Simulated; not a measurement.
**Cr2SBr2O (model structure): what the settings do to the optical spectrum**

How far do the settings move the optical read-outs of Cr2SBr2O (model structure)? The cell was made here by substitution or stacking, whether or not such a phase is known. It was built so: 1 of the 2 O atoms of the cell replaced by S in the Pmmn structure of CrBrO.

Method: DFT, PBE, plane-wave PAW, default files, scalar-relativistic, independent-particle optical response without local fields.

In doubt: warnings of the run leave room for a lower electronic state (step 4), so energies may not be the lowest and differences between runs may mislead.

## (1) The structure

The structure is orthorhombic, space group Pmm2 (No. 25). The conventional cell has a = 3.407 Å, b = 4.072 Å, c = 8.811 Å, α = 90.00°, β = 90.00°, γ = 90.00°. Nearest to Br lie 2 Cr at 2.57 Å. Br has 2 Cr at 2.57 Å nearest. Nearest to Cr lie 2 S at 2.09 Å and 2 O at 2.12 Å and 2 Br at 2.57 Å. Cr has 2 O at 2.09 Å and 2 S at 2.12 Å and 2 Br at 2.57 Å nearest. Nearest to S lie 4 Cr at 2.09 to 2.12 Å. Nearest to O lie 4 Cr at 2.09 to 2.12 Å. 1 of the 2 O atoms of the cell replaced by S in the Pmmn structure of CrBrO. Farther neighbours and most contacts between anions are not listed.

Coordinates:

```cif
data_structure
_symmetry_space_group_name_H-M 'Pmm2'
_symmetry_Int_Tables_number 25
_cell_length_a 3.4065
_cell_length_b 4.0716
_cell_length_c 8.8114
_cell_angle_alpha 90.000
_cell_angle_beta 90.000
_cell_angle_gamma 90.000
_cell_volume 122.21
loop_
_atom_site_label
_atom_site_type_symbol
_atom_site_symmetry_multiplicity
_atom_site_Wyckoff_symbol
_atom_site_fract_x
_atom_site_fract_y
_atom_site_fract_z
_atom_site_occupancy
Br1 Br 1 c 0.50000 0.00000 0.68000 1
Br2 Br 1 b 0.00000 0.50000 0.32000 1
Cr1 Cr 1 a 0.00000 0.00000 0.89800 1
Cr2 Cr 1 d 0.50000 0.50000 0.10200 1
S1 S 1 c 0.50000 0.00000 0.03500 1
O1 O 1 b 0.00000 0.50000 0.96500 1
```

## (2) Relaxation

The structure was built or cut out here, so it is relaxed before any spectrum is computed.

This step: DFT, PBE, plane-wave PAW, default files, scalar-relativistic, relaxation.

input.yaml reads:

```yaml
crystal:
  lattice:
    - [3.406528, 0.0, 0.0]
    - [0.0, 4.071602, 0.0]
    - [0.0, 0.0, 8.81144]
  atoms:
    - { symbol: Br, position: [0.5, 0.0, 0.68] }
    - { symbol: Br, position: [0.0, 0.5, 0.32] }
    - { symbol: Cr, position: [0.0, 0.0, 0.898], spin: 3.0 }
    - { symbol: Cr, position: [0.5, 0.5, 0.102], spin: 3.0 }
    - { symbol: S, position: [0.5, 0.0, 0.035] }
    - { symbol: O, position: [0.0, 0.5, 0.965] }
magnetization:
  spin_polarized: true
kpoints:
  mp_grid: { grid: [7, 6, 3] }
scf:
  occupations: { method: fermi_dirac, width: 0.05 }
hamiltonian:
  xc: pbe
  pseudopotentials: { kind: paw }
output:
  forces: true
  stress: true
relax:
  f_tol: 0.02
  max_steps: 50
  cell: {}
```

The run is started by

```bash
dft run input.yaml --threads 2 --pin off --max-ram 5120MiB --backend cpu --events-out ev --progress --plain --runs-dir out
```

Numbers of over 12 decimals in the logs are rounded to 6 here.

The log of the run:

```text
Engine: dft, aarch64-unknown-linux-gnu
Pseudopotentials: kind: paw
Pseudopotential: Br, paw, valence charge 7, recommended cutoff 420 eV (normal), Br.paw
Pseudopotential: Cr, paw, valence charge 14, recommended cutoff 420 eV (normal), Cr.paw
Pseudopotential: S, paw, valence charge 6, recommended cutoff 420 eV (normal), S.paw
[...]
- [-1.495102028637015e-17, 0, 9.092847]
  atoms:
    - { symbol: Br, position: [0.500000, 0, 0.691426] }
    - { symbol: Br, position: [3.182289664482819e-18, 0.5, 0.297837] }
    - { symbol: Cr, position: [6.237917709275452e-19, 0, 0.893656] }
    - { symbol: Cr, position: [0.500000, 0.5, 0.094906] }
    - { symbol: S, position: [0.500000, 0, 0.063973] }
    - { symbol: O, position: [9.76083754441753e-19, 0.5, 0.958202] }
[key lines of the parts left out:]
SCF converged after 16 iterations
Magnetization: 6.0000 μB (30.0000 up, 24.0000 down)
Free energy (F): -13794.368005 eV
Fermi energy:    4.944772 eV
P = ⅓ Tr σ = 0.0118 GPa (0.118 kbar)
```

Wall time 3.5 min (2 threads of Arm Neoverse V2, shared host); peak memory 0.63 GiB.

Step by step:

```
step  energy less that of the first step (eV)  largest force component (eV/Å)  pressure (GPa)  volume (Å³)
   1                                   0.0000                          4.0906           10.51       122.21
   2                                  -0.9643                          1.3262            3.42       129.37
   3                                  -1.1077                          0.4368            0.56       134.38
   4                                  -1.1225                          0.1658           -0.41       136.21
   5                                  -1.1265                          0.1313           -0.08       135.07
   6                                  -1.1283                          0.0203            0.06       134.56
   7                                  -1.1284                          0.0073           -0.01       134.44
  8*                                  -1.1519                          0.0084            0.27       134.44
   9                                  -1.1525                          0.0123            0.05       135.87
  10                                  -1.1521                          0.0055           -0.01       136.99
  11                                  -1.1518                          0.0039            0.00       137.59
  12                                  -1.1512                          0.0018            0.01       138.27
 13*                                  -1.1547                          0.0014            0.01       138.27
```

Relaxation steps marked * repeat the geometry before them on a plane-wave basis chosen anew for their cell, so energy and pressure can jump there.

Forces are held to the 4 operations that the run works with; a distortion that breaks them can't arise in this run.

```
conventional cell, symmetrised  before  after   change
                         a (Å)   3.407  3.402   -0.1 %
                         b (Å)   4.072  4.470   +9.8 %
                         c (Å)   8.811  9.093   +3.2 %
              volume (Å³/atom)   20.37  23.05  +13.1 %
```

The atoms that moved most (Å, as changes of fractional coordinates times the final cell):

```
atom     dx     dy      dz  length
  S5  0.000  0.000   0.263   0.263
 Br2  0.000  0.000  -0.202   0.202
 Br1  0.000  0.000   0.104   0.104
 Cr4  0.000  0.000  -0.065   0.065
  O6  0.000  0.000  -0.062   0.062
 Cr3  0.000  0.000  -0.040   0.040
```

Final coordinates:

```xyz
6
Lattice="3.4019 0.0000 0.0000 0.0000 4.4701 0.0000 0.0000 0.0000 9.0928" Properties=species:S:1:pos:R:3 pbc="T T T"
Br    1.7009    0.0000    6.2870
Br    0.0000    2.2350    2.7082
Cr    0.0000    0.0000    8.1259
Cr    1.7009    2.2350    0.8630
S     1.7009    0.0000    0.5817
O     0.0000    2.2350    8.7128
```

The relaxation ends with a largest force component of 0.0014 eV/Å and a pressure of 0.01 GPa.

## (3) Spectrum

With the density converged, the vertical transitions are summed over the zone.

This step: DFT, PBE, plane-wave PAW, default files, scalar-relativistic, independent-particle optical response without local fields.

input.yaml reads:

```yaml
crystal:
  lattice:
    - [3.4018604379, 0.0, 0.0]
    - [0.0, 4.4700611583, 0.0]
    - [0.0, 0.0, 9.0928469109]
  atoms:
    - { symbol: Br, position: [0.5, 0.0, 0.6914260444] }
    - { symbol: Br, position: [0.0, 0.5, 0.297837204] }
    - { symbol: Cr, position: [0.0, 0.0, 0.8936556533], spin: 3.0 }
    - { symbol: Cr, position: [0.5, 0.5, 0.0949057232], spin: 3.0 }
    - { symbol: S, position: [0.5, 0.0, 0.0639732306] }
    - { symbol: O, position: [0.0, 0.5, 0.9582021446] }
magnetization:
  spin_polarized: true
kpoints:
  mp_grid: { grid: [7, 5, 3] }
scf:
  occupations: { method: gaussian, width: 0.02 }
hamiltonian:
  xc: pbe
  pseudopotentials: { kind: paw }
output:
  optics:
    e_range: [0, 30]
    de: 0.05
    sigma: 0.15
    nscf_kmesh: { grid: [7, 6, 3] }
    bands: auto
```

The log of the run:

```text
[...]
Crystal: 6 atoms, lattice volume = 138.271 Å³
Basis set: ecut = 420 eV, 2699 PW (Γ)
Bands: 36, of which v1, the nominal top of the filled ones, is band 27 counted from 1 (26 counted from 0)
[...]
k-points: 24 of 105 (time reversal used)
[...]
SCF 1 converged in 27 iterations: F = -13794.363523 eV  dr2 = 6.07e-13
[...]
SCF converged after 27 iterations
Magnetization: 6.0000 μB (30.0000 up, 24.0000 down)
[...]
Free energy (F): -13794.363523 eV
[...]
Fermi energy:    4.958060 eV
[...]
(head of the table of spectra)
# eps_inf(xx yy zz) = 8.133615 13.866165 6.244339
# eps_inf_bands = all
# eps_inf_summed_bands(xx yy zz) = 8.116415 13.848850 6.226897
# eps_inf_completed(xx yy zz) = 8.133615 13.866165 6.244339
# k_sum = mesh_cells
# eps2_relative_error = 0.0005
# eps_inf_relative_error = 0.0037
# f_sum_n_eff(xx yy zz) = 38.401985 38.404217 38.395072 of n_electrons = 54.000000
# f_sum_n_eff_momentum_only(xx yy zz) = 33.714950 33.899749 33.681199
# n_bands = 137
# n_bands_set_by = photon_energy
# valid_up_to_ev = 42.399771
# evaluated_top_ev = 119.450000
# all_electron_strengths = true
# band_completion = completed
# lanczos_steps = 5
# wanted_up_to_ev = 31.277644
# change_inside_cells = 0.0002 (estimated)
```

Elapsed: 13 min, on 2 threads; peak memory 2.7 GiB.

Numbers from this step:

```
magnetization                                                                                                                                       : 6.000 μB
absolute magnetization                                                                                                                              : 6.446 μB
site moments                                                                                                                                        : 0.02246, -0.009896, 2.720, 2.437, -0.06552, -0.04742 μB
electronic dielectric constant ε∞, mean over x, y and z (by symmetry where fewer were run)                                                          : 9.415
absorption onset, first axis (α over 10⁴ cm⁻¹, or the direct gap if that lies higher)                                                               : 0.8629 eV
main peak of Im epsilon, first axis                                                                                                                 : 4.012 eV
centre of weight of the strongest loss peak in the window                                                                                           : 19.66 eV
photocurrent from vertical transitions in a film 500 nm thick on a perfect mirror (two passes), AM1.5G, no front reflection, all carriers collected : 66.46 mA/cm²
least direct gap on the mesh                                                                                                                        : 0.4586 eV
bands summed                                                                                                                                        : 137
spectra valid up to                                                                                                                                 : 42.40 eV
program's estimate of the k-sum error in Im epsilon                                                                                                 : 0.05 %
electrons in the f-sum                                                                                                                              : 38.40
```

The Im ε has structure finer than the step of the table below, so its rows give means over 1 eV, whole bins alone (the curve runs from 0 to 30 eV). Peaks (eV: height): E ∥ x 2.5: 6.95, 4.0: 8.57, 10.6: 4.65; E ∥ y 0.7: 12.4, 1.2: 10.4, 3.4: 6.48, 11.9: 3.40; E ∥ z 2.8: 4.67, 4.0: 7.25, 4.8: 6.37, 6.6: 3.82, 10.3: 4.40.

The Im ε by photon energy; means over each step:

```
photon energy (eV)  E ∥ x  E ∥ y  E ∥ z
                 1  0.908   9.13  0.275
                 2   4.47   3.61   1.60
                 3   6.00   5.57   3.76
                 4   7.68   4.90   5.97
                 5   5.34   2.96   5.67
                 6   3.60   2.26   3.33
                 7   2.42   1.83   2.82
                 8   1.99   2.22   2.23
                 9   2.71   2.59   2.85
                10   3.53   3.06   3.76
                11   4.01   3.15   3.69
                12   2.85   3.25   3.06
                13   2.12   2.70   2.23
                14   1.73   2.02   1.94
                15   1.35   1.55   1.34
                16  0.945   1.26   1.02
                17  0.738   1.05  0.827
                18  0.592  0.805  0.654
                19  0.524  0.576  0.476
                20  0.409  0.485  0.396
                21  0.336  0.414  0.360
                22  0.285  0.338  0.316
                23  0.270  0.300  0.307
                24  0.241  0.269  0.246
                25  0.234  0.251  0.227
                26  0.212  0.225  0.214
                27  0.193  0.199  0.184
                28  0.188  0.177  0.163
                29  0.154  0.144  0.153
```

## (4) Antiferromagnetic start

Edit input.yaml of step 3 so:

```diff
@@ -9,3 +9,3 @@
     - { symbol: Cr, position: [0.0, 0.0, 0.8936556533], spin: 3.0 }
-    - { symbol: Cr, position: [0.5, 0.5, 0.0949057232], spin: 3.0 }
+    - { symbol: Cr, position: [0.5, 0.5, 0.0949057232], spin: -3.0 }
     - { symbol: S, position: [0.5, 0.0, 0.0639732306] }
```

The log of the run:

```text
[...]
Crystal: 6 atoms, lattice volume = 138.271 Å³
Basis set: ecut = 420 eV, 2699 PW (Γ)
Bands: 36, of which v1, the nominal top of the filled ones, is band 27 counted from 1 (26 counted from 0)
[...]
k-points: 24 of 105 (time reversal used)
[...]
SCF 1 converged in 22 iterations: F = -13794.291241 eV  dr2 = 6.33e-12
[...]
SCF converged after 22 iterations
Magnetization: 0.0000 μB (27.0000 up, 27.0000 down)
[...]
Free energy (F): -13794.291241 eV
[...]
Fermi energy:    4.917842 eV
[...]
(head of the table of spectra)
# eps_inf(xx yy zz) = 8.371687 11.388017 6.240356
# eps_inf_bands = all
# eps_inf_summed_bands(xx yy zz) = 8.354540 11.370794 6.222940
# eps_inf_completed(xx yy zz) = 8.371687 11.388017 6.240356
# k_sum = mesh_cells
# eps2_relative_error = 0.0004
# eps_inf_relative_error = 0.0037
# f_sum_n_eff(xx yy zz) = 38.416582 38.431376 38.400646 of n_electrons = 54.000000
# f_sum_n_eff_momentum_only(xx yy zz) = 33.727624 33.927037 33.698830
# n_bands = 137
# n_bands_set_by = photon_energy
# valid_up_to_ev = 42.573335
# evaluated_top_ev = 119.700000
# all_electron_strengths = true
# band_completion = completed
# lanczos_steps = 5
# wanted_up_to_ev = 31.277644
# change_inside_cells = 0.0002 (estimated)
```

The job ended after 12 min (2 threads; peak memory 2.6 GiB; 20 min of CPU time).

Numbers from this step:

* absolute magnetization: 6.267 μB
* site moments: 1.90e-5, 0.003631, 2.590, -2.402, -0.02569, -0.05010 μB
* electronic dielectric constant ε∞, mean over x, y and z (by symmetry where fewer were run): 8.667
* absorption onset, first axis (α over 10⁴ cm⁻¹, or the direct gap if that lies higher): 0.8973 eV
* main peak of Im epsilon, first axis: 3.590 eV
* photocurrent from vertical transitions in a film 500 nm thick on a perfect mirror (two passes), AM1.5G, no front reflection, all carriers collected: 62.59 mA/cm²
* least direct gap on the mesh: 0.5852 eV
* spectra valid up to: 42.57 eV
* program's estimate of the k-sum error in Im epsilon: 0.04 %
* electrons in the f-sum: 38.42

The Im ε, E ∥ x has structure finer than the step of the table below, so its rows give means over 1 eV, whole bins alone (the curve runs from 0 to 30 eV). Peaks (eV: height): base run 2.5: 6.95, 4.0: 8.57, 10.6: 4.65; antiferromagnetic start 1.8: 5.49, 3.6: 9.58, 10.4: 4.42.

The runs together, line E ∥ x. Table of Im ε, E ∥ x by photon energy; means over each step:

```
photon energy (eV)  base run  antiferromagnetic start
                 1     0.908                     1.23
                 2      4.47                     4.42
                 3      6.00                     6.50
                 4      7.68                     7.17
                 5      5.34                     5.84
                 6      3.60                     3.43
                 7      2.42                     2.30
                 8      1.99                     1.95
                 9      2.71                     2.74
                10      3.53                     3.58
                11      4.01                     3.98
                12      2.85                     2.89
                13      2.12                     2.11
                14      1.73                     1.71
                15      1.35                     1.32
                16     0.945                    0.968
                17     0.738                    0.727
                18     0.592                    0.599
                19     0.524                    0.520
                20     0.409                    0.417
                21     0.336                    0.332
                22     0.285                    0.284
                23     0.270                    0.270
                24     0.241                    0.239
                25     0.234                    0.233
                26     0.212                    0.212
                27     0.193                    0.192
                28     0.188                    0.187
                29     0.154                    0.154
```

ε∞ goes from 9.41 to 8.67, the least direct gap goes from 0.459 to 0.585 eV, the onset goes from 0.863 to 0.897 eV and the main peak goes from 4.01 to 3.59 eV, at about the same cost.

[end of part 1 of 2]

[Logs are printed without paths, hosts, clocks, repeated set-up lines and the standing remarks that a program may print on its own settings, such as how far it seeks lower states.]

[Hosts, paths, dates, database ids (printed as entryN), source tags and the programs' standing remarks are cut or masked in the printed files.]
